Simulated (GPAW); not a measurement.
# Quasiparticle renormalisation factor near the gap of α-Ga₂O₃ from a single-pole screening model

An electron or hole in a crystal carries a screening cloud, and only a fraction Z of its spectral weight stays in the sharp quasiparticle peak. The same Z scales the correction of a Kohn–Sham band edge in a linearised GW calculation, so an error in Z passes directly into the edge shift. This page estimates Z for corundum-structured α-Ga₂O₃, an ultra-wide-gap semiconductor, from its valence density and electronic dielectric constant. The first attempt contains an error, which is found and corrected further on.

## From the self-energy to one integral

Near a quasiparticle energy $E_{qp}$ the denominator of the Green function is $(1-\Sigma')(E-E_{qp})$, where $\Sigma'=d\Sigma/dE$. The weight of the peak is therefore

$$Z=\frac{1}{1-\Sigma'} .$$

Exchange does not depend on energy, so only the correlation part $\Sigma^c$ matters. In the GW approximation it is

$$\Sigma^c(E)=\frac{i}{2\pi}\int d(\hbar\omega)\,G(E+\hbar\omega)\,W^c(\omega),\qquad W^c=v(q)\left[\varepsilon^{-1}(q,\omega)-1\right],$$

with $v(q)=4\pi e^2/q^2$. Here and below $e^2$ stands for $e^2/4\pi\varepsilon_0$.

The first approximation treats the screening as homogeneous, with one pole for each wavenumber:

$$\varepsilon^{-1}(q,\omega)-1=\frac{\omega_p^2}{\omega^2-\tilde\omega_q^2}.$$

The numerator gives the free-electron response at high frequency. Setting $\omega=0$ fixes the pole:

$$\tilde\omega_q=\frac{\omega_p}{\sqrt{1-1/\varepsilon(q)}} .$$

Splitting $W^c$ into partial fractions gives poles at $\pm\tilde\omega_q$ of strength

$$A_q=v(q)\frac{(\hbar\omega_p)^2}{2\hbar\tilde\omega_q}=v(q)\left(1-\frac1{\varepsilon(q)}\right)\frac{\hbar\tilde\omega_q}{2}.$$

For an empty intermediate state $m$ the contour is closed in the upper half-plane, for a filled one in the lower. The results are

$$\frac{A_q}{E-E_m-\hbar\tilde\omega_q}\ \text{(empty)},\qquad \frac{A_q}{E-E_m+\hbar\tilde\omega_q}\ \text{(filled)},$$

each weighted by $|\langle n|e^{i\mathbf q\mathbf r}|m\rangle|^2$. Differentiated at a band edge $E=E_n$, both give $-A_q/(\hbar\tilde\omega_q+|E_m-E_n|)^2$.

The second approximation replaces $|E_m-E_n|$ by the free recoil $\hbar^2q^2/2m_0$. The weights then sum to one by closure, and with $d^3q=4\pi q^2dq$ the factor $q^2$ cancels:

$$-\Sigma'=\int\!\frac{d^3q}{(2\pi)^3}\frac{A_q}{(\hbar\tilde\omega_q+\hbar^2q^2/2m_0)^2}
=\frac{2e^2}{\pi}\int_0^\infty\! dq\,f(q),$$

$$f(q)=\frac{(1-1/\varepsilon(q))\,\hbar\tilde\omega_q}{2(\hbar\tilde\omega_q+\hbar^2q^2/2m_0)^2}.$$

The third approximation is an interpolation for the static screening:

$$\varepsilon(q)=1+\left[\frac{1}{\varepsilon_\infty-1}+\frac{q^2}{q_{TF}^2}+\left(\frac{\hbar^2q^2/2m_0}{\hbar\omega_p}\right)^2\right]^{-1}.$$

Its terms secure the dielectric constant at $q=0$, Thomas–Fermi screening at intermediate $q$ and the free-electron limit at large $q$.

## Numbers for the crystal

| quantity | symbol | value | unit | origin |
| --- | --- | --- | --- | --- |
| volume of the cell | $V$ | 96.97 | Å³ | from the cell |
| valence electrons in the cell: 4 Ga × 3 + 6 O × 6 (filled d shells not counted) | $N$ | 48 | – | counted from the periodic table |
| origin of the cell | $\text{cell}$ | relaxed in the database | – | structure |
| k-point mesh of the calculation | $\mathbf{k}$ | 4×4×4 | – | setting of the run |
| electronic dielectric constant with local fields from a separate response run (6×6×6 mesh), mean | $\varepsilon_\infty$ | 4.091 | – | computed [1] |
| Kohn-Sham gap on the mesh | $E_g$ | 2.845 | eV | computed [2] |
| frequency treatment of the reference | $\omega$ | full frequency, Hilbert transform | – | setting of the run |

[1] Computed: GPAW 26.7.0, DFT, PBE, plane-wave PAW (GPAW data sets), scalar-relativistic, linear-response TDDFT, optical limit.

[2] Computed: GPAW 26.7.0, G0W0 on PBE, plane waves, PAW.

Constants: $\hbar^2/2m_0$ = 3.81 eV Å²; $e^2/4\pi\varepsilon_0$ = 14.4 eV Å; $a_B$ = 0.52918 Å.

Starting structures of one or more of the runs came from the Materials Project. The density is

$$n=\frac NV=\frac{48}{96.97\ \text{Å}^3}=0.4950\ \text{Å}^{-3},$$

and the plasma energy follows from

$$\hbar\omega_p=\sqrt{8\pi n\,e^2\,\frac{\hbar^2}{2m_0}}=\sqrt{8\pi\times0.4950\times14.400\times3.8100}\ \text{eV}=26.13\ \text{eV}.$$

The Thomas–Fermi wavenumber is

$$q_{TF}=\sqrt{\frac{4(3\pi^2n)^{1/3}}{\pi a_B}}=\sqrt{\frac{4\times(14.66)^{1/3}}{1.662\ \text{Å}}}=2.427\ \text{Å}^{-1}.$$

In the long-wave limit the pole lies at

$$\hbar\tilde\omega_0=\frac{26.13\ \text{eV}}{\sqrt{1-1/4.091}}=30.1\ \text{eV}.$$

This is also the predicted distance of the plasmon satellite below a valence peak.

The integral is done by the midpoint rule, with nine intervals of 0.5 Å⁻¹. At each centre one evaluates $\varepsilon(q)$, then the pole, the recoil and $f$.

model screening and integrand at the centres of intervals of 0.5 1/Å (from the model's formulas):

| q (1/Å) | 1/ε | ħω̃ (eV) | recoil (eV) | integrand (1/eV) |
| --- | --- | --- | --- | --- |
| 0.25 | 0.250 | 30.2 | 0.238 | 0.0122 |
| 0.75 | 0.299 | 31.2 | 2.14 | 0.00983 |
| 1.25 | 0.391 | 33.5 | 5.95 | 0.00656 |
| 1.75 | 0.511 | 37.4 | 11.7 | 0.00380 |
| 2.25 | 0.633 | 43.1 | 19.3 | 0.00203 |
| 2.75 | 0.738 | 51.0 | 28.8 | 0.00105 |
| 3.25 | 0.818 | 61.2 | 40.2 | 5.41×10⁻⁴ |
| 3.75 | 0.874 | 73.6 | 53.6 | 2.87×10⁻⁴ |
| 4.25 | 0.912 | 88.1 | 68.8 | 1.57×10⁻⁴ |

The first row, for instance, is $(1-0.250)\times30.2/[2(30.2+0.238)^2]=0.0122$ eV⁻¹. The last column adds up to 0.0365 eV⁻¹. At large $q$ the pole approaches the recoil energy and $f$ falls as $(\hbar\omega_p)^2/[8(\hbar^2q^2/2m_0)^3]$, that is as $q^{-6}$, so the omitted tail is at most about one per cent. The slope comes out as

$$\frac{2\times14.400}{\pi}\times0.0365\times0.5=0.167 ,$$

where eV Å × eV⁻¹ × Å⁻¹ leaves a pure number. Put into the formula for Z, it gives

$$Z=\frac{1}{1-0.167}=1.20 .$$

## A peak with too much weight

This cannot be right. The spectral function is nowhere negative and its total weight is one, so a single peak cannot hold more than one. A value of 1.20 would leave the plasmon satellite with a weight of −0.20.

The fault lies in the last step. The integral gives $-\Sigma'$, but its value was inserted as $\Sigma'$. Filled and empty states both contribute negatively to the derivative, so $\Sigma'=-0.167$ and

$$Z=\frac{1}{1+0.167}=0.857 .$$

About 14 per cent of the weight now goes to the satellite, as a screening cloud requires.

## Against a full-frequency calculation

The reference is a computed one-shot G₀W₀ result on PBE states, with the full frequency dependence of the screening.

| quantity | estimate | reference | unit | estimate less reference |
| --- | --- | --- | --- | --- |
| Z, against G₀W₀ at the valence-band top | 0.857 | 0.770 (a) | – | +0.0870 (+11.3 %) |
| Z, against the conduction-band bottom | 0.857 | 0.834 (a) | – | +0.023 (+2.8 %) |
| slope, against the mean of the two edges | 0.167 | 0.249 (a) | – | −0.0820 (−33 %) |

(a) Full calculation, as in [2].

The estimate is too high at both edges, slightly at the conduction-band bottom and clearly at the valence-band top. Read as slopes through $1/Z-1$, the reference values are roughly 0.2 and 0.3. The model thus misses about a sixth of the slope at the conduction edge and nearly half at the valence edge.

The sign of the error can be argued from the single pole itself. Suppose the long-wave screening has several poles $\omega_j$ with static strengths $a_j$. The static limit fixes $\sum a_j=1-1/\varepsilon_\infty$, the electron count fixes $\sum a_j\omega_j^2=\omega_p^2$, and each pole adds $a_j/(2\hbar\omega_j)$ to $f$. Because $1/\omega$ is a convex function of $\omega^2$, the sum is smallest when all poles coincide. At small $q$, where most of the integral comes from, one pole therefore gives the lowest integrand compatible with the two constraints, and any spread of the excitations raises it. Here the spread is wide: interband transitions begin near the PBE gap of 2.845 eV, far below the pole at 30.1 eV.

Two other candidates can be weighed:

- **Gallium 3d electrons.** They are left out of the density, but the full calculation also treats only 48 electrons in the cell as valence. The 3d shell is therefore missing from both sides and cannot explain the difference.
- **The dielectric constant.** At small $q$, $f$ varies as $(1-1/\varepsilon_\infty)^{3/2}$, so a 10 per cent error in $\varepsilon_\infty$ changes it by about 5 per cent. The reference also builds its screening on PBE states, so much of this error is common to both.

## What the miss says about α-Ga₂O₃

For this oxide, density and dielectric constant give Z to about a tenth: 0.857 from the model, against 0.770 and 0.834 from the full calculation. Using the model value at the valence edge would make a linearised correction there 11.3 % too large.

The two reference values differ by roughly 0.06, whereas this homogeneous model gives one Z for both edges. The valence top consists mainly of oxygen 2p states in flat bands, while the conduction bottom is a dispersive band with strong gallium s character. A plausible reading, not tested here, is that the localised oxygen hole couples strongly to other states close in energy, where free recoil is a poor guide, whereas the conduction electron is nearer to the free particle assumed in the model.

Both calculations contain electronic screening only. In a crystal as polar as this one, lattice vibrations take further weight from a measured peak.

Wall times in the study that this comes from, which may hold more runs than are used here (GPAW, PBE, Ga2O3, 10 atoms), on shared hosts:

| run | k-mesh | cutoff | bands | screening cutoff | frequencies | local-field cutoff | hardware | wall time |
| --- | --- | --- | --- | --- | --- | --- | --- | --- |
| states at fixed density | 4×4×4 | 600 eV | 167 | – | – | – | 4 MPI ranks of AMD EPYC 7571 | 3.2 min |
| G0W0 | 4×4×4 | 600 eV | 157 | 80 eV | full frequency | – | 4 MPI ranks of AMD EPYC 7571 | 12 min |
| SCF | 6×6×6 | 450 eV | – | – | – | – | 1 thread of Arm Neoverse V2 | 63 s |
| states at fixed density | 6×6×6 | 450 eV | – | – | – | – | 1 thread of Arm Neoverse V2 | 2.4 min |
| dielectric function | 6×6×6 | 450 eV | – | – | – | 60 eV | 1 thread of Arm Neoverse V2 | 36 s |

Each time is that of one step. Some steps read the files of earlier runs, which need not all be listed here.
